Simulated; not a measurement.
**λ, α²F and ρ(T) of LaGePt (I4_1md)**

How good a conductor is LaGePt (I4_1md) when only phonons scatter, and how much computing does the answer need?

Program: an electronic-structure code. Level of theory: DFT PBEsol, scalar-relativistic, plane waves, PAW. Results are calculated unless marked as measured.

**What experiment says.**

“Superconducting properties of the noncentrosymmetric superconductor LaPtGe” (2018, arxiv:1810.03271) reports for LaPtGe, by specific heat, C/T against T^2 fit (arc-melted polycrystal): Sommerfeld coefficient γ (normal-state electronic specific heat coefficient) 7.12 ± 0.19 mJ/(mol K²).

## (1) Starting point

It takes space group I4_1md (No. 109, tetragonal). Conventional cell: a = 4.279 Å, b = 4.279 Å, c = 15.083 Å, α = 90.00°, β = 90.00°, γ = 90.00°. Nearest to La lie 6 Ge at 3.26 to 3.33 Å and 6 Pt at 3.28 to 3.29 Å. Nearest to Ge lie 3 Pt at 2.49 to 2.50 Å and 6 La at 3.26 to 3.33 Å. Nearest to Pt lie 3 Ge at 2.49 to 2.50 Å and 6 La at 3.28 to 3.29 Å. Farther neighbours are not listed.

## (2) Relaxation

Lattice constant and positions set the bands and the force constants, so the cell is relaxed first.

input.yaml

```yaml
crystal:
  lattice:
    - [-2.13972037, 2.13972037, 7.54132906]
    - [2.13972037, -2.13972037, 7.54132906]
    - [2.13972037, 2.13972037, -7.54132906]
  atoms:
    - { symbol: La, position: [0.49988497, 0.99988497, 0.5] }
    - { symbol: La, position: [0.74988497, 0.74988497, 0.0] }
    - { symbol: Ge, position: [0.91914145, 0.41914145, 0.5] }
    - { symbol: Ge, position: [0.16914145, 0.16914145, 0.0] }
    - { symbol: Pt, position: [0.08497258, 0.58497258, 0.5] }
    - { symbol: Pt, position: [0.33497258, 0.33497258, 0.0] }
kpoints:
  mp_grid: { grid: [8, 8, 8] }
hamiltonian:
  xc: pbesol
scf:
  occupations: { method: gaussian, width: 0.1 }
output:
  forces: true
  stress: true
  eigenvalues: true
relax:
  adjacent_minimum: "off"
  f_tol: 0.005
  max_steps: 80
  cell: { stress_tol: 0.05 }
```

Run with:

```
dft run input.yaml --threads 16 --pin off --max-ram 61440MiB --backend cuda --events-out ev --progress --plain --runs-dir out
```

Numbers of over 12 decimals in the logs are rounded to 6 here.

Output:

```text
basis.fft_grid_basis auto: the FFT boxes are laid along the combinations [[1, 0, 1], [0, 1, 1], [0, 0, 1]] of the cell's own vectors, 4.279, 4.279 and 8.126 Å long. The dense box has 30×30×60 points. Along the cell's own vectors, as sized, it would have 60×60×60, 4.00 times as many. Of the 8 symmetry operations that the crystal satisfies within crystal.symmetry.tolerance (time reversal apart; of a slab, those that ke [...]
Engine: dft, aarch64-unknown-linux-gnu
Pseudopotentials: kind: paw
Pseudopotential: La, paw, valence charge 11, recommended cutoff 420 eV (normal), La.paw
Pseudopotential: Ge, paw, valence charge 14, recommended cutoff 420 eV (normal), Ge.paw
Pseudopotential: Pt, paw, valence charge 18, recommended cutoff 420 eV (normal), Pt.paw
Functional definition: PBEsol
  exchange = pbesol_x
  correlation = pbesol_c
[...]
Crystal: 6 atoms, lattice volume = 138.109 Å³
Basis set: ecut = 420 eV, 2665 PW (Γ), FFT grids on a1+a3, a2+a3, a3, exchange–correlation on 60×60×120 points (8 copies of the dense FFT grid, shifted against one another)
Bands: 52, of which v1, the nominal top of the filled ones, is band 43 counted from 1 (42 counted from 0)
Symmetry: 8 space group operations
Space group: I41md (ITA 109), of the structure as read, at distance tolerance 5.2e-5 Å
k-points: 59 of 512 (time reversal used)
Non-local potential: La, projectors of the file, l = 0: 3, l = 1: 2, l = 2: 2, l = 3: 3
Non-local potential: Ge, projectors of the file, l = 0: 2, l = 1: 2, l = 2: 3, l = 3: 1
Non-local potential: Pt, projectors of the file, l = 0: 3, l = 1: 2, l = 2: 2, l = 3: 1
PAW form: soft (Blöchl's): semilocal exchange-correlation on the pseudo side does not see the compensation charge
PAW frozen core: La, regenerated for the run's functional, and the local potential with it (the file was generated under x = pbe(κ = 0.804, μ = 0.219515), c = pbe(β = 0.066725))
PAW frozen core: Ge, regenerated for the run's functional, and the local potential with it (the file was generated under x = pbe(κ = 0.804, μ = 0.219515), c = pbe(β = 0.066725))
PAW frozen core: Pt, regenerated for the run's functional, and the local potential with it (the file was generated under x = pbe(κ = 0.804, μ = 0.219515), c = pbe(β = 0.066725))
PAW one-centre angular grid: La, 590 points (default); XC on 64 Gauss nodes
PAW one-centre angular grid: Ge, 590 points (default); XC on 64 Gauss nodes
PAW one-centre angular grid: Pt, 590 points (default); XC on 64 Gauss nodes
Initial density: superposition of atomic densities (neutral atoms: chi_scale 0, normalization atom), corrected by the library's trained network
Initial wavefunctions: pseudopotential atomic-orbital guess
[...]
Functional: x = pbesol(κ = 0.804, μ = 0.123457), c = pbesol(β = 0.046)
SCF iter   1: F=—  HF=-45603.689516 eV  |F-HF|=—  |Δ(HF+E_count)|=         —  Δρ=3.27e-3  dr2=9.06e-3  ethr=1.77e-3  ⟨swp⟩=6.1  Hψ=12330  notcnv=0
preconditioner: auto → Kerker (q_TF=auto, 2.521 Å⁻¹)  [metal: Δε(μ)=0.007 eV  Ē_g=13.684 eV  σ=0.100 eV  W_gap=0.04  n_scr=34 (ndim 8)  ℏωp=25.7 eV  f_vac=0.000  D(μ)=3.95/eV (n_scr^D=32)]
SCF iter   2: F=—  HF=-45603.688953 eV  |F-HF|=—  |Δ(HF+E_count)|=   5.62e-4  Δρ=1.85e-3  dr2=3.99e-3  ethr=1.05e-5  ⟨swp⟩=2.9  Hψ=6268  notcnv=0
[...]
SCF iter   8: F=-45603.688750 eV  HF=-45603.688750 eV  |F-HF|=5.03e-9  |Δ(HF+E_count)|=   1.04e-8  Δρ=2.29e-6  dr2=7.85e-9  ethr=1.16e-10  ⟨swp⟩=4.0  Hψ=10903  notcnv=0
SCF 1 converged in 8 iterations: F = -45603.688750 eV  dr2 = 7.85e-9
  greatest PAW one-centre occupation: 1.000 electrons in one spin orbital (limit 2), on the Pt atom at site 5 (counted from 0), in its partial waves of l = 0
relax step   1: F+E_penalty+E_count = -45603.68875026 eV  Δ(F+E_penalty+E_count) = +0.000e0 eV  max|allowed force component| = 2.383e-2 eV/Å  Δτ_max = 0.0000 Å  P = -2.799 GPa  Ω = 138.109 Å³  (8 SCF iters, dr2 threshold 1.00e-7 eV, accepted)
[...]
relax step   2: F+E_penalty+E_count = -45603.70212299 eV  Δ(F+E_penalty+E_count) = -1.337e-2 eV  max|allowed force component| = 3.342e-3 eV/Å  Δτ_max = 0.0059 Å  P = +2.403 GPa  Ω = 131.774 Å³  energy of the carried Pulay correction = +1.022e-3 eV  (7 SCF iters, dr2 threshold 6.00e-7 eV, accepted)
[...]
relax step   3: F+E_penalty+E_count = -45603.72196041 eV  Δ(F+E_penalty+E_count) = -1.984e-2 eV  max|allowed force component| = 5.963e-3 eV/Å  Δτ_max = 0.0020 Å  P = -0.112 GPa  Ω = 134.669 Å³  energy of the carried Pulay correction = +5.489e-4 eV  (6 SCF iters, dr2 threshold 6.00e-7 eV, accepted)
[...]
relax step   4: F+E_penalty+E_count = -45603.72205519 eV  Δ(F+E_penalty+E_count) = -9.478e-5 eV  max|allowed force component| = 5.329e-3 eV/Å  Δτ_max = 0.0006 Å  P = -0.009 GPa  Ω = 134.555 Å³  energy of the carried Pulay correction = +5.673e-4 eV  (5 SCF iters, dr2 threshold 7.68e-8 eV, accepted)
[...]
relax step   5: F+E_penalty+E_count = -45603.72207558 eV  Δ(F+E_penalty+E_count) = -2.039e-5 eV  max|allowed force component| = 1.319e-3 eV/Å  Δτ_max = 0.0017 Å  P = +0.001 GPa  Ω = 134.556 Å³  energy of the carried Pulay correction = +5.670e-4 eV  (6 SCF iters, dr2 threshold 1.77e-9 eV, accepted)
[...]
relax step   6: F+E_penalty+E_count = -45603.72148559 eV  Δ(F+E_penalty+E_count) = +5.900e-4 eV  max|allowed force component| = 1.327e-3 eV/Å  Δτ_max = 0.0000 Å  P = +0.003 GPa  Ω = 134.556 Å³  stress off target by 4.56e-3 GPa  SCF on the basis re-selected at this cell (its energy is not comparable with the rows above)  (6 SCF iters)
[...]
SCF converged after 6 iterations
Free energy (F): -45603.721486 eV
Harris-Foulkes:  -45603.721486 eV  (|F-HF|=7.28e-12)
Internal energy: -45603.702646 eV  (E = F + TS)
E sigma→0 (E₀):  -45603.712066 eV
Entropy (-TS):   -0.018840 eV (-3.140 meV/atom)
Fermi energy:    14.102321 eV
--- Per-component energies (eV) ---
  E_band       = -740.181038
  E_kinetic    = 1889.242627
  E_local      = -10054.279488  (includes V_loc(G=0)·N_el)
  E_nonlocal   = 1440.864118
  E_hartree    = 4180.772273
  E_xc         = -950.819797
  E_vxc        = -1033.343484  (∫ρ·V_xc dr)
  E_paw        = -33251.102180  (= ΣΔE_a)
  E_vpaw       = -1344.210496  (= ΣTr[D̂ρ^β])
  E_aug_tail   = 0.001000  (compensation charges beyond the density's cutoff)
  E_ewald      = -8861.130053
  E_core_change = 2.748854  (= ΣΔE_core)
  E_smearing   = -0.018840  (= −TS)
  E_closure    = -0.000000  (closes the sum)
  Σ components = -45603.721486   (vs F -45603.721486, Δ=0.00e0)
--- Forces (eV/Å), atoms counted from 1 ---
  atom   1  La     0.00000000    -0.00000000     0.00132649
  atom   2  La     0.00000000     0.00000000     0.00132649
  atom   3  Ge    -0.00000000     0.00000000    -0.00109195
  atom   4  Ge     0.00000000     0.00000000    -0.00109195
  atom   5  Pt    -0.00000000    -0.00000000    -0.00023504
  atom   6  Pt    -0.00000000     0.00000000    -0.00023504
  max |Σ_I F_I| component: 9.89e-7 eV/Å
--- Stress (GPa, compression-positive) ---
        0.004560      -0.000000       0.000000
       -0.000000       0.004560      -0.000000
       -0.000000      -0.000000       0.000412
  P = ⅓ Tr σ = 0.0032 GPa (0.032 kbar)
--- Band table (eV; the first three rows and the last of 59) ---
  k-point 0: bands = [... 39 lower, 13.8045, 13.8045, 14.3798, 14.5418, 14.5418, 14.5709, 14.9199, 16.2024, ... 5 higher]
  k-point 1: bands = [... 39 lower, 13.0609, 13.4303, 13.9686, 14.1825, 14.5743, 15.2997, 15.4067, 16.0078, ... 5 higher]
  k-point 2: bands = [... 39 lower, 12.4777, 12.5739, 13.2061, 14.0510, 14.3335, 15.2665, 15.6025, 16.0626, ... 5 higher]
  k-point 58: bands = [... 39 lower, 12.3760, 13.8048, 13.8048, 14.5659, 14.5659, 14.9569, 14.9569, 16.2268, ... 5 higher]
--- Relaxed structure (5 steps of the walk, 5 accepted, 1 SCFs on fresh bases) ---
  F+E_penalty+E_count = -45603.72148559 eV   max|allowed force component| = 1.327e-3 eV/Å   (the final SCF, on the basis selected at the relaxed cell)
  cell:  # Å, volume = 134.5563 Å³
    - [-2.123802, 2.123802, 7.457894]
    - [2.123802, -2.123802, 7.457894]
    - [2.123802, 2.123802, -7.457894]
  atoms:
    - { symbol: La, position: [0.500082, 1.000082, 0.500000] }
    - { symbol: La, position: [0.750082, 0.750082, 0] }
    - { symbol: Ge, position: [0.918904, 0.418904, 0.5] }
    - { symbol: Ge, position: [0.168904, 0.168904, 0] }
    - { symbol: Pt, position: [0.085013, 0.585013, 0.500000] }
    - { symbol: Pt, position: [0.335013, 0.335013, 0] }
```

It took 6.6 s on 1 × NVIDIA GB200 with 16 threads of Arm Neoverse V2, shared host; peak memory 1.2 GiB; 16 s of CPU time.

The steps of the relaxation:

```
step  energy less that of the first step (eV)  largest force component (eV/Å)  pressure (GPa)  volume (Å³)
   1                                   0.0000                          0.0238           -2.80       138.11
   2                                  -0.0134                          0.0033            2.40       131.77
   3                                  -0.0332                          0.0060           -0.11       134.67
   4                                  -0.0333                          0.0053           -0.01       134.55
   5                                  -0.0333                          0.0013            0.00       134.56
   6                                  -0.0327                          0.0013            0.00       134.56
```

The log counts 1 steps on a newly chosen plane-wave basis, not all of them marked here; energy and pressure can jump at such steps.

Forces are held to the 8 operations that the run works with; a distortion that breaks them can't arise in this run.

```
conventional cell, symmetrised  before   after  change
                         a (Å)   4.279   4.248  -0.7 %
                         b (Å)   4.279   4.248  -0.7 %
                         c (Å)  15.083  14.916  -1.1 %
              volume (Å³/atom)   23.02   22.43  -2.6 %
```

The relaxed structure:

```xyz
6
Lattice="-2.1238 2.1238 7.4579 2.1238 -2.1238 7.4579 2.1238 2.1238 -7.4579" Properties=species:S:1:pos:R:3 pbc="T T T"
La    2.1238    0.0000    7.4591
La    0.0000    0.0000   11.1881
Ge    0.0000    2.1238    6.2483
Ge    0.0000    0.0000    2.5193
Pt    2.1238    0.0000    1.2680
Pt    0.0000    0.0000    4.9970
```

Numbers from this step:

| Item | Value |
| --- | --- |
| pressure | 0.003177 GPa |
| volume per atom | 22.43 Å³/atom |
| metallic on mesh | yes |
| gap on the k-mesh | 0 eV |

The largest force is now 0.0013 eV/Å and the largest stress component 0.0046 GPa.

## (3) Tight relaxation

Phonons are second derivatives about the minimum, so the remaining forces must be small: the thresholds are tightened.

input.yaml

```yaml
crystal:
  lattice:
    - [-2.1238018074, 2.1238018074, 7.4578944699]
    - [2.1238018074, -2.1238018074, 7.4578944699]
    - [2.1238018074, 2.1238018074, -7.4578944699]
  atoms:
    - { symbol: La, position: [0.5000817331, 1.0000817331, 0.5] }
    - { symbol: La, position: [0.7500817331, 0.7500817331, 0.0] }
    - { symbol: Ge, position: [0.9189042682, 0.4189042682, 0.5] }
    - { symbol: Ge, position: [0.1689042682, 0.1689042682, 0.0] }
    - { symbol: Pt, position: [0.0850129988, 0.5850129988, 0.5] }
    - { symbol: Pt, position: [0.3350129988, 0.3350129988, 0.0] }
kpoints:
  mp_grid: { grid: [10, 10, 10] }
hamiltonian:
  xc: pbesol
scf:
  occupations: { method: methfessel_paxton, width: 0.2 }
output:
  forces: true
  stress: true
  eigenvalues: true
relax:
  adjacent_minimum: "off"
  f_tol: 0.001
  max_steps: 60
  cell: { stress_tol: 0.01 }
```

Output:

```text
[the first part of the log is left out]
  E_closure    = -0.000000  (closes the sum)
  Σ components = -45603.712454   (vs F -45603.712454, Δ=0.00e0)
--- Forces (eV/Å), atoms counted from 1 ---
  atom   1  La    -0.00000000     0.00000000     0.00065308
  atom   2  La    -0.00000000     0.00000000     0.00065308
  atom   3  Ge     0.00000000     0.00000000    -0.00027044
  atom   4  Ge    -0.00000000    -0.00000000    -0.00027044
  atom   5  Pt     0.00000000     0.00000000    -0.00038233
[...]
--- Relaxed structure (4 steps of the walk, 4 accepted, 1 SCFs on fresh bases) ---
[...]
cell:  # Å, volume = 134.5516 Å³
    - [-2.121450, 2.121450, 7.474174]
    - [2.121450, -2.121450, 7.474174]
    - [2.121450, 2.121450, -7.474174]
  atoms:
    - { symbol: La, position: [0.499518, 0.999518, 0.500000] }
    - { symbol: La, position: [0.749518, 0.749518, 0] }
    - { symbol: Ge, position: [0.919335, 0.419335, 0.500000] }
    - { symbol: Ge, position: [0.169335, 0.169335, 0] }
    - { symbol: Pt, position: [0.085146, 0.585146, 0.5] }
    - { symbol: Pt, position: [0.335146, 0.335146, 0] }
[key lines of the parts left out:]
P = ⅓ Tr σ = -0.0037 GPa (-0.037 kbar)
```

The job ended after 6.6 s (1 × NVIDIA GB200 with 16 threads; peak memory 1.1 GiB).

The steps of the relaxation:

```
step  energy less that of the first step (eV)  largest force component (eV/Å)  pressure (GPa)  volume (Å³)
   1                                   0.0000                          0.0463            0.03       134.56
   2                                  -0.0009                          0.0163            0.03       134.50
   3                                  -0.0010                          0.0021           -0.02       134.57
   4                                  -0.0010                          0.0007            0.00       134.55
   5                                  -0.0010                          0.0007            0.00       134.55
```

The log counts 1 steps on a newly chosen plane-wave basis, not all of them marked here; energy and pressure can jump at such steps.

```
conventional cell, symmetrised  before   after  change
                         a (Å)   4.248   4.243  -0.1 %
                         b (Å)   4.248   4.243  -0.1 %
                         c (Å)  14.916  14.948  +0.2 %
              volume (Å³/atom)   22.43   22.43  -0.0 %
```

Numbers from this step:

```yaml
pressure: -0.003695 GPa
```

The largest force is now 6.5e-4 eV/Å and the largest stress component 0.0071 GPa, small enough for phonons.

[end of part 1 of 3]

[Logs are printed without paths, hosts, clocks, repeated set-up lines and the standing remarks that a program may print on its own settings, such as how far it seeks lower states.]

[Hosts, paths, dates, database ids (printed as entryN), source tags and the programs' standing remarks are cut or masked in the printed files.]
